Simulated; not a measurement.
# GeSe (Pnma): converging the G0W0 gap, part 2 of 2

Aim: see how the G0W0 gap of GeSe (Pnma) on PBE moves with empty bands and screening cutoff, and what each rung costs.

G0W0 on PBE, plane waves, PAW. Known limits of the many-body steps: not at the basis limit; no spin-orbit coupling; coarse k mesh.

So far. Step 2 (538 empty bands, screening to 120 eV): The gap on the mesh goes from 0.73 eV to 1.11 eV, a correction of +0.37 eV. Between the two edge states, bare exchange in place of the xc potential would open the gap by 4.85 eV, and correlation takes back 4.48 eV. Step 3 (1159 empty bands, screening to 200 eV): Against the run with 2×4×4 mesh, 538 empty bands, screening to 120 eV, hard PAW files, the gap moves by +0.07 eV.

The database entry behind the starting cell differs from later determinations by our own check (about 0.3 % short), so it need not match the best structure at ambient conditions.

**4. 2130 empty bands, screening to 300 eV**

Contents of input.yaml:

```yaml
crystal:
  lattice:
    - [10.79, 0.0, 0.0]
    - [0.0, 3.82, 0.0]
    - [0.0, 0.0, 4.38]
  atoms:
    - { symbol: Ge, position: [0.121, 0.75, 0.894] }
    - { symbol: Ge, position: [0.621, 0.75, 0.606] }
    - { symbol: Ge, position: [0.379, 0.25, 0.394] }
    - { symbol: Ge, position: [0.879, 0.25, 0.106] }
    - { symbol: Se, position: [0.852, 0.75, 0.497] }
    - { symbol: Se, position: [0.352, 0.75, 0.003] }
    - { symbol: Se, position: [0.648, 0.25, 0.997] }
    - { symbol: Se, position: [0.148, 0.25, 0.503] }
kpoints:
  mp_grid: { grid: [2, 4, 4] }
hamiltonian:
  xc: pbe
  pseudopotentials: { kind: paw, source: dft }
scf:
  occupations: { method: fixed }
gw:
  n_empty_bands: 2130
  ecut_chi: 300
  qp_bands: [v2, c2]
  qp_kpoints: band_edges
  screening: { model: contour_deformation }
```

Run with:

```sh
$ dft run input.yaml --threads 3 --pin off --max-ram 64512MiB --backend cuda --events-out ev --progress --plain --runs-dir out --devices 1 --max-vram 24GiB  # rebuilt from the run's record
```

Numbers of over 12 decimals in the logs are rounded to 6 here.

The log of the run:

```text
GPUs: using 1 of 1 available (devices: 1).
[...]
GPU FFT provider: cuFFT
GPU libraries: cuBLAS 13.8.1, cuFFT 12.4.0, cuSOLVER 12.3.2
Crystal: 8 atoms, lattice volume = 180.534 Å³
Basis set: ecut = 820 eV, 9615 PW (Γ)
Bands: 72, of which v1, the nominal top of the filled ones, is band 60 counted from 1 (59 counted from 0)
Symmetry: 8 space group operations
[...]
k-points: 18 of 32
[...]
1    62     11.5176    -9.4483    -3.8734   -13.1555  0.7702    11.3517    11.3513  root
[...]
15    59      8.3813   -15.5609     1.1434   -13.7635  0.7419     7.7156     7.7274  root
    15    60      8.3813   -15.5609     1.1434   -13.7635  0.7419     7.7156     7.7274  root
    15    61     11.4786    -9.3584    -3.8328   -13.0067  0.7679    11.2945    11.2940  root
    15    62     11.4786    -9.3584    -3.8328   -13.0067  0.7679    11.2945    11.2940  root
[key lines of the parts left out:]
SCF converged after 8 iterations
Free energy (F): -39075.039463 eV
Fermi energy:    9.898639 eV
```

It took 6.6 min on 1 × NVIDIA H100 80GB HBM3 (shared by 3 runs) with 3 threads of AMD EPYC 7R13 (Zen 3), shared host; peak memory 21 GiB.

Numbers from this step:

| Quantity | Value |
| --- | --- |
| bands summed | 2190 |
| RPA ε∞ on this mesh (eigenvalues) | 13.16, 14.10, 21.60 |
| plane waves in the screening matrix | 2145 |
| G0W0 gap on the mesh | 1.202 eV |
| k of the valence top | 0, 0, 0 |
| k of the conduction bottom | 0, 0, 0 |
| starting gap on the mesh | 0.7348 eV |
| least direct G0W0 gap on the computed points | 1.202 eV |

Against the run with 2×4×4 mesh, 1159 empty bands, screening to 200 eV, hard PAW files, the gap moves by +0.03 eV.

**5. Changing the k mesh: 2×6×6 mesh, 538 empty bands, screening to 120 eV, hard PAW files**

Only the mesh changes. It samples the long-range screening, which converges on its own terms. Bands and cutoff differ from the step before, so it is read against an earlier run that matches them.

input.yaml: that of step 4 with these lines changed.

```diff
@@ -15,3 +15,3 @@
 kpoints:
-  mp_grid: { grid: [2, 4, 4] }
+  mp_grid: { grid: [2, 6, 6] }
 hamiltonian:
@@ -22,4 +22,4 @@
 gw:
-  n_empty_bands: 2130
-  ecut_chi: 300
+  n_empty_bands: 538
+  ecut_chi: 120
   qp_bands: [v2, c2]
```

The log of the run:

```text
GPUs: using 1 of 1 available (devices: 1).
[...]
GPU FFT provider: cuFFT
GPU libraries: cuBLAS 13.8.1, cuFFT 12.4.0, cuSOLVER 12.3.2
Crystal: 8 atoms, lattice volume = 180.534 Å³
Basis set: ecut = 820 eV, 9615 PW (Γ)
Bands: 72, of which v1, the nominal top of the filled ones, is band 60 counted from 1 (59 counted from 0)
Symmetry: 8 space group operations
[...]
k-points: 32 of 72
[...]
1    62     12.0883    -9.5115    -3.8492   -13.4169  0.7646    12.1445    12.1445  root
[...]
31    59      8.4939   -16.4691     1.7288   -14.2620  0.7369     8.0098     8.0157  root
    31    60      8.4939   -16.4691     1.7288   -14.2620  0.7369     8.0098     8.0157  root
    31    61     12.5546    -8.2232    -4.0165   -12.2432  0.7638    12.5582    12.5582  root
    31    62     12.5546    -8.2232    -4.0165   -12.2432  0.7638    12.5582    12.5582  root
[key lines of the parts left out:]
SCF converged after 9 iterations
Free energy (F): -39074.991933 eV
Fermi energy:    10.000032 eV
```

Elapsed: 3.7 min, on 1 × NVIDIA H100 80GB HBM3 (shared by 3 runs) with 3 threads; peak memory 5.9 GiB; 6.6 min of CPU time.

This step gave:

| Property | Result |
| --- | --- |
| bands summed | 598 |
| RPA ε∞ on this mesh (eigenvalues) | 16.33, 16.81, 21.66 |
| plane waves in the screening matrix | 535 |
| G0W0 gap on the mesh | 0.9716 eV |
| k of the valence top | 0, 0, 0.3333 |
| k of the conduction bottom | 0, 0, 0 |
| starting gap on the mesh | 0.6352 eV |
| least direct G0W0 gap on the computed points | 1.099 eV |

Against the run with 2×4×4 mesh, 538 empty bands, screening to 120 eV, hard PAW files, the gap moves by −0.14 eV, while the start moved by −0.10 eV. A band edge is found at another k point on this mesh.

**6. Side by side**

Times are wall times on 1 × NVIDIA H100 80GB HBM3 (shared by 3 runs) with 3 threads of AMD EPYC 7R13 (Zen 3), shared host, good to a factor of about two.

| mesh | files | frequency | bands summed | cutoff (eV) | start (eV) | G0W0 (eV) | time | host memory (GiB) |
| --- | --- | --- | --- | --- | --- | --- | --- | --- |
| 2×4×4 | hard PAW | contour deformation | 598 | 120 | 0.735 | 1.107 | 59 s | 4.1 |
| 2×4×4 | hard PAW | contour deformation | 1219 | 200 | 0.735 | 1.173 | 2 min | 9.1 |
| 2×4×4 | hard PAW | contour deformation | 2190 | 300 | 0.735 | 1.202 | 6.6 min | 21 |
| 2×6×6 | hard PAW | contour deformation | 598 | 120 | 0.635 | 0.972 | 3.7 min | 5.9 |

The parts of the quasiparticle energy at the two band edges (eV; QP = start + Σx + Σc − Vxc):

| run | edge | start | Σx | Σc | Vxc | Z | QP |
| --- | --- | --- | --- | --- | --- | --- | --- |
| 598 bands | valence top | 9.90 | -16.51 | 1.01 | -15.10 | 0.75 | 9.50 |
| 598 bands | conduction bottom | 10.63 | -8.66 | -3.47 | -12.10 | 0.77 | 10.61 |
| 1219 bands | valence top | 9.90 | -16.51 | 0.83 | -15.10 | 0.75 | 9.32 |
| 1219 bands | conduction bottom | 10.63 | -8.66 | -3.58 | -12.10 | 0.77 | 10.49 |
| 2190 bands | valence top | 9.90 | -16.51 | 0.75 | -15.10 | 0.75 | 9.24 |
| 2190 bands | conduction bottom | 10.63 | -8.66 | -3.63 | -12.10 | 0.77 | 10.44 |

**7. Outcome**

```
598 bands, 120 eV                   : 1.107 eV
1219 bands, 200 eV                  : 1.173 eV
2190 bands, 300 eV                  : 1.202 eV
estimated limit in bands and cutoff : 1.24 eV
mesh and start                      : 2×4×4, PBE
```

**Reading.** A line in one over the bands through the two highest rungs gives 1.24 eV, +0.04 eV from the top rung; the pair below gives 1.24 eV, in fair agreement. The rungs stand 0.13 eV (598 bands), 0.07 eV (1219 bands) and 0.04 eV (2190 bands) from it. From 598 to 2190 bands the gap moves by +0.10 eV while the time grows 6.7-fold. Σc changes by −0.26 eV at the valence top and −0.16 eV at the conduction bottom, so the levels themselves move more than the gap between them. On the 2×6×6 mesh in place of 2×4×4 the gap differs by −0.14 eV, of which −0.10 eV is already in the start. The cheapest rung within 0.1 eV of this estimate is that with 1219 bands (2 min). The 2×4×4 mesh misses a band edge: on 2×6×6 the PBE gap is 0.64 eV, so these values are not the fundamental gap, which lies some 0.10 eV lower. The 2×4×4 mesh is coarse for this cell (its supercell is 15 Å along the shortest edge). The RPA ε∞ on it, from the PBE start, is 13.16, 14.10 and 21.60; such meshes misread the long-range screening, most where the gap is narrow. The many-body steps are scalar-relativistic: spin-orbit coupling is not in them.

[Paths, hosts, dates, memory and timing lines, banners, echoed tables and standing remarks are left out of the program output.]

[Logs are printed without paths, hosts, clocks, repeated set-up lines and the standing remarks that a program may print on its own settings, such as how far it seeks lower states.]

[Runs of the session that timed out or met a known fault of the program may be left out.]

[Cells called generated may have been cut or substituted from an entry of the Crystallography Open Database or the Materials Project.]

[Hosts, paths, dates, database ids (printed as entryN), source tags and the programs' standing remarks are cut or masked in the printed files.]
